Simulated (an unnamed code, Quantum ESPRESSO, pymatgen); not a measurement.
# SrVO3: relaxed cells against the measured structure, part 2 of 2

The experiment: a structure determination of SrVO3 (doi:10.1016/S0925-8388(02)01349-X, 2003; from the Crystallography Open Database) gives coordinates of symmetry Pm-3m and, in the standard setting, a = 3.8425 Å; the temperature isn't stated. Of 2 other database entries left by a screen for date, conditions and known doubts (one for each paper, copies merged, outliers from papers on other subjects dropped), 2 agree within 0.3 % on the edges; their volumes differ by -0.2 to -0.1 %. The calculations give a static lattice, without the thermal and zero-point expansion that the measured cell holds, so a cell somewhat smaller than measured can be the better one. How near does each level of theory come, and at what cost?

Plane-wave DFT relaxations.

So far, conv a (Å): step 2 (PBE, the base run) 3.86; step 3 (LDA) 3.77.

## Step 4: PBEsol

Level of this step: DFT, PBEsol, plane waves, PAW files of the set soft_1, scalar-relativistic, ferromagnetic start, cell and ions relaxed at zero pressure, no thermal or zero-point expansion; PAW set soft_1 (unnamed code).

PBEsol was built with lattice constants of solids in mind.

input.yaml

```yaml
crystal:
  lattice:
    - [3.8425, 0.0, 0.0]
    - [0.0, 3.8425, 0.0]
    - [0.0, 0.0, 3.8425]
  atoms:
    - { symbol: Sr, position: [0.0, 0.0, 0.0] }
    - { symbol: V, position: [0.5, 0.5, 0.5], spin: 2.0 }
    - { symbol: O, position: [0.5, 0.0, 0.5] }
    - { symbol: O, position: [0.0, 0.5, 0.5] }
    - { symbol: O, position: [0.5, 0.5, 0.0] }
magnetization:
  spin_polarized: true
kpoints:
  mp_grid: { grid: [7, 7, 7] }
scf:
  occupations: { method: fermi_dirac, width: 0.05 }
hamiltonian:
  xc: pbesol
  pseudopotentials: { kind: paw, paw: { folder: soft_1 }, xc_functional: pbe }
relax:
  f_tol: 0.01
  max_steps: 60
  cell: { stress_tol: 0.02 }
output:
  forces: true
  stress: true
```

Started as:

```console
$ dft run input.yaml --threads 4 --pin off --max-ram 10240MiB --backend cpu --events-out ev --progress --plain --runs-dir out
```

Numbers of over 12 decimals in the logs are rounded to 6 here.

The log of the run:

```text
[...]
Crystal: 5 atoms, lattice volume = 56.734 Å³
Basis set: ecut = 420 eV, 1141 PW (Γ), exchange–correlation on 54×54×54 points (8 copies of the dense FFT grid, shifted against one another)
Bands: 27, of which v1, the nominal top of the filled ones, is band 21 counted from 1 (20 counted from 0)
Symmetry: 48 space group operations
[...]
--- Relaxed structure (5 steps of the walk, 5 accepted, 2 SCFs on fresh bases) ---
[...]
cell:  # Å, volume = 55.2966 Å³
    - [3.809775, 0, 0]
    - [0, 3.809775, 0]
    - [0, 0, 3.809775]
  atoms:
    - { symbol: Sr, position: [0, 0, 0] }
    - { symbol: V, position: [0.5, 0.5, 0.5] }
    - { symbol: O, position: [0.5, 0, 0.5] }
    - { symbol: O, position: [0, 0.5, 0.5] }
    - { symbol: O, position: [0.5, 0.5, 0] }
[key lines of the parts left out:]
SCF converged after 7 iterations
Magnetization: 0.0000 μB (20.5000 up, 20.5000 down)
Free energy (F): -8066.768036 eV
Fermi energy:    12.718169 eV
P = ⅓ Tr σ = -0.0023 GPa (-0.023 kbar)
```

Wall time 5.4 s (4 threads of AMD EPYC 9R14 (Zen 4), shared host); peak memory 0.49 GiB; 18 s of CPU time.

Conventional cell: a = 3.8098 Å (-0.85 %); volume 11.059 Å³ an atom; the starting moments died out.

PBEsol: volume error -2.5 %, against +1.2 % for PBE; the edges move by 1.24 % at most.

## Step 5: RPBE

RPBE strengthens the exchange enhancement, which loosens bonds further than PBE does.

Edit input.yaml of step 4 so:

```diff
@@ -18,4 +18,4 @@
 hamiltonian:
-  xc: pbesol
-  pseudopotentials: { kind: paw, paw: { folder: soft_1 }, xc_functional: pbe }
+  xc: rpbe
+  pseudopotentials: { kind: paw, paw: { folder: soft_1 } }
 relax:
```

The log of the run:

```text
[...]
Crystal: 5 atoms, lattice volume = 56.734 Å³
Basis set: ecut = 420 eV, 1141 PW (Γ), exchange–correlation on 54×54×54 points (8 copies of the dense FFT grid, shifted against one another)
Bands: 27, of which v1, the nominal top of the filled ones, is band 21 counted from 1 (20 counted from 0)
Symmetry: 48 space group operations
[...]
--- Relaxed structure (5 steps of the walk, 5 accepted, 2 SCFs on fresh bases) ---
[...]
cell:  # Å, volume = 59.0041 Å³
    - [3.893087, 0, 0.0]
    - [0, 3.893087, 0]
    - [0, 0, 3.893087]
  atoms:
    - { symbol: Sr, position: [0, 0, 0] }
    - { symbol: V, position: [0.5, 0.5, 0.5] }
    - { symbol: O, position: [0.5, 0, 0.5] }
    - { symbol: O, position: [0, 0.5, 0.5] }
    - { symbol: O, position: [0.5, 0.5, 0] }
[key lines of the parts left out:]
SCF converged after 10 iterations
Magnetization: -0.0000 μB (20.5000 up, 20.5000 down)
Free energy (F): -8181.445206 eV
Fermi energy:    11.942218 eV
P = ⅓ Tr σ = 0.0062 GPa (0.062 kbar)
```

Run time: 6.4 s. Hardware: 4 threads; peak memory 0.49 GiB.

Conventional cell: a = 3.8931 Å (+1.32 %); volume 11.801 Å³ an atom; the starting moments died out.

RPBE: volume error +4.0 %, against +1.2 % for PBE; the edges move by 0.92 % at most.

## Step 6: PBE, fixed cell

Holding the measured cell shows how hard the functional pushes on it.

Edit input.yaml of step 5 so:

```diff
@@ -18,3 +18,3 @@
 hamiltonian:
-  xc: rpbe
+  xc: pbe
   pseudopotentials: { kind: paw, paw: { folder: soft_1 } }
@@ -23,3 +23,2 @@
   max_steps: 60
-  cell: { stress_tol: 0.02 }
 output:
```

The log of the run:

```text
[...]
P = ⅓ Tr σ = 2.2028 GPa (22.028 kbar)
--- Relaxed structure (1 steps of the walk, 1 accepted, 0 SCFs on fresh bases) ---
  F+E_penalty+E_count = -8165.30692360 eV   max|allowed force component| = 1.444e-29 eV/Å
  atoms:
    - { symbol: Sr, position: [0.0, 0.0, 0.0] }
    - { symbol: V, position: [0.5, 0.5, 0.5] }
    - { symbol: O, position: [0.5, 0.0, 0.5] }
    - { symbol: O, position: [0.0, 0.5, 0.5] }
    - { symbol: O, position: [0.5, 0.5, 0.0] }
[key lines of the parts left out:]
SCF converged after 14 iterations
Magnetization: 0.0000 μB (20.5000 up, 20.5000 down)
Free energy (F): -8165.306924 eV
Fermi energy:    12.436680 eV
```

Wall time 1.2 s (4 threads); peak memory 0.48 GiB.

Fixed cell: the pressure is +2.2 GPa, so this level wants a larger cell.

## Step 7: PBE+U (V 3.1 eV)

A Hubbard U on the d shell shifts its levels and weakens its share in the bonds.

Edit input.yaml of step 6 so:

```diff
@@ -20,2 +20,5 @@
   pseudopotentials: { kind: paw, paw: { folder: soft_1 } }
+  hubbard:
+    sites: [{ species: V, l: d, u_eff: 3.1 }]
+    projectors: ortho-atomic
 relax:
@@ -23,2 +26,3 @@
   max_steps: 60
+  cell: { stress_tol: 0.02 }
 output:
```

The log of the run:

```text
[...]
Crystal: 5 atoms, lattice volume = 56.734 Å³
Basis set: ecut = 420 eV, 1141 PW (Γ), exchange–correlation on 54×54×54 points (8 copies of the dense FFT grid, shifted against one another)
Bands: 27, of which v1, the nominal top of the filled ones, is band 21 counted from 1 (20 counted from 0)
Symmetry: 48 space group operations
[...]
cell:  # Å, volume = 58.8798 Å³
    - [3.890481, -0.022359, 0.022359]
    - [-0.022359, 3.890481, 0.022359]
    - [0.022359, 0.022359, 3.890481]
  atoms:
    - { symbol: Sr, position: [0, 0, 0] }
    - { symbol: V, position: [0.500000, 0.500000, 0.5] }
    - { symbol: O, position: [0.500000, 4.336808689942018e-19, 0.500000] }
    - { symbol: O, position: [0.0, 0.500000, 0.500000] }
    - { symbol: O, position: [0.5, 0.5, 8.673617379884035e-19] }
[key lines of the parts left out:]
SCF converged after 11 iterations
Magnetization: 1.0000 μB (21.0000 up, 20.0000 down)
Free energy (F): -8162.188831 eV
Fermi energy:    11.264321 eV
P = ⅓ Tr σ = 0.0004 GPa (0.004 kbar)
```

Wall time 88 s (4 threads); peak memory 1.2 GiB; 5.5 min of CPU time.

Conventional cell: a = 3.8906 Å (+1.25 %); volume 11.776 Å³ an atom; total moment 1.00 μB a primitive cell.

The relaxed structure has the symmetry R-3m, not Pm-3m.

PBE+U (V 3.1 eV): volume error +3.8 %, against +1.2 % for PBE; the edges move by 0.85 % at most. The moment changes too, from 0.00 to 1.00 μB, and moment and volume are coupled.

## Step 8: r2SCAN

The meta-GGA r2SCAN adds the kinetic-energy density and is more flexible than a GGA; it wants a higher cutoff. The cutoff is 500 eV.

Edit input.yaml of step 7 so:

```diff
@@ -18,7 +18,4 @@
 hamiltonian:
-  xc: pbe
+  xc: r2scan
   pseudopotentials: { kind: paw, paw: { folder: soft_1 } }
-  hubbard:
-    sites: [{ species: V, l: d, u_eff: 3.1 }]
-    projectors: ortho-atomic
 relax:
```

The log of the run:

```text
[...]
Crystal: 5 atoms, lattice volume = 56.734 Å³
Basis set: ecut = 500 eV, 1419 PW (Γ), exchange–correlation on 120×120×120 points (64 copies of the dense FFT grid, shifted against one another)
Bands: 27, of which v1, the nominal top of the filled ones, is band 21 counted from 1 (20 counted from 0)
Symmetry: 48 space group operations
[...]
--- Relaxed structure (1 steps of the walk, 1 accepted, 1 SCFs on fresh bases) ---
[...]
cell:  # Å, volume = 56.7338 Å³
    - [3.8425, 0.0, 0.0]
    - [0.0, 3.8425, 0.0]
    - [0.0, 0.0, 3.8425]
  atoms:
    - { symbol: Sr, position: [0.0, 0.0, 0.0] }
    - { symbol: V, position: [0.5, 0.5, 0.5] }
    - { symbol: O, position: [0.5, 0.0, 0.5] }
    - { symbol: O, position: [0.0, 0.5, 0.5] }
    - { symbol: O, position: [0.5, 0.5, 0.0] }
[key lines of the parts left out:]
SCF converged after 11 iterations
Magnetization: 0.9978 μB (20.9989 up, 20.0011 down)
Free energy (F): -8185.319282 eV
Fermi energy:    12.187047 eV
P = ⅓ Tr σ = -0.0147 GPa (-0.147 kbar)
```

Run time: 4.3 s. Hardware: 4 threads; peak memory 0.63 GiB.

The PAW files were generated with PBE; the program regenerates their frozen core for this functional.

Conventional cell: a = 3.8425 Å (0.00 %); volume 11.347 Å³ an atom; total moment 1.00 μB a primitive cell.

r2SCAN: volume error 0.0 %, against +1.2 % for PBE; the edges move by 0.39 % at most. The moment changes too, from 0.00 to 1.00 μB, and moment and volume are coupled.

## Step 9: All runs together

| run | Δa (%) | ΔV (%) | wall time |
| --- | --- | --- | --- |
| PBE | +0.39 | +1.2 | 5.4 s |
| LDA | -1.81 | -5.3 | 5.2 s |
| PBEsol | -0.85 | -2.5 | 5.4 s |
| RPBE | +1.32 | +4.0 | 6.4 s |
| PBE+U (V 3.1 eV) | +1.25 | +3.8 | 88 s |
| r2SCAN | 0.00 | 0.0 | 4.3 s |

The unnamed code times are on 4 threads of AMD EPYC 9R14 (Zen 4), shared host.

## Step 10: What came out

| Quantity | Value |
| --- | --- |
| measured volume | 11.347 Å³ an atom |
| range over the levels shown, base settings | -5.3 to +4.0 % |
| a, r2SCAN | 3.8425 Å (measured 3.8425 Å) |

What this shows: Among the levels shown here at base settings, nearest the measured volume is r2SCAN (0.0 %) and furthest LDA (-5.3 %). Thermal and zero-point motion add to the measured volume, from a few tenths of a percent in stiff or open networks to a few percent in soft salts, soft metals and crystals of the lightest elements, and a static lattice lacks it, so the fair target lies somewhat below the measured value, by an amount that wasn't calculated. The other entries differ from the reference by up to 0.2 % in volume. The order among levels that lie close together is therefore not settled, and convergence was looked at for the base level at most. LDA and PBE bracket the measured volume, as they mostly do. The U moves the volume by +2.6 points, the total moment from 0.00 to 1.00 μB and the absolute one from 0.00 to 1.21 μB; what a given U does depends on the projectors. All magnetic runs start ferromagnetic and no other order was tried. Where the real compound is an antiferromagnet or a paramagnet, as most 3d oxides, halides and chalcogenides are, the errors mix the functional with the wrong order and are no fair test of it. The base run ends metallic, which semilocal functionals often give for oxides and halides that have a gap; the true state of SrVO3 wasn't checked here. Among the unnamed-code levels shown, wall times run from 4.3 s (r2SCAN) to 88 s (PBE+U (V 3.1 eV)); they depend on the number of relaxation steps and on a shared host as well as on the functional. The series held 20 more runs that this account leaves out, of which 6 used unsound settings on purpose and 2 others didn't finish. Further levels at base settings are among them, so «nearest», «furthest» and the ranges hold for the levels shown alone.

[Logs are printed without paths, hosts, clocks, repeated set-up lines and the standing remarks that a program may print on its own settings, such as how far it seeks lower states.]

[Hosts, paths, dates, database ids (printed as entryN), source tags and the programs' standing remarks are cut or masked in the printed files.]

[Quantum ESPRESSO's closing line is left out.]

[This study's Quantum ESPRESSO runs used version 7.5.]
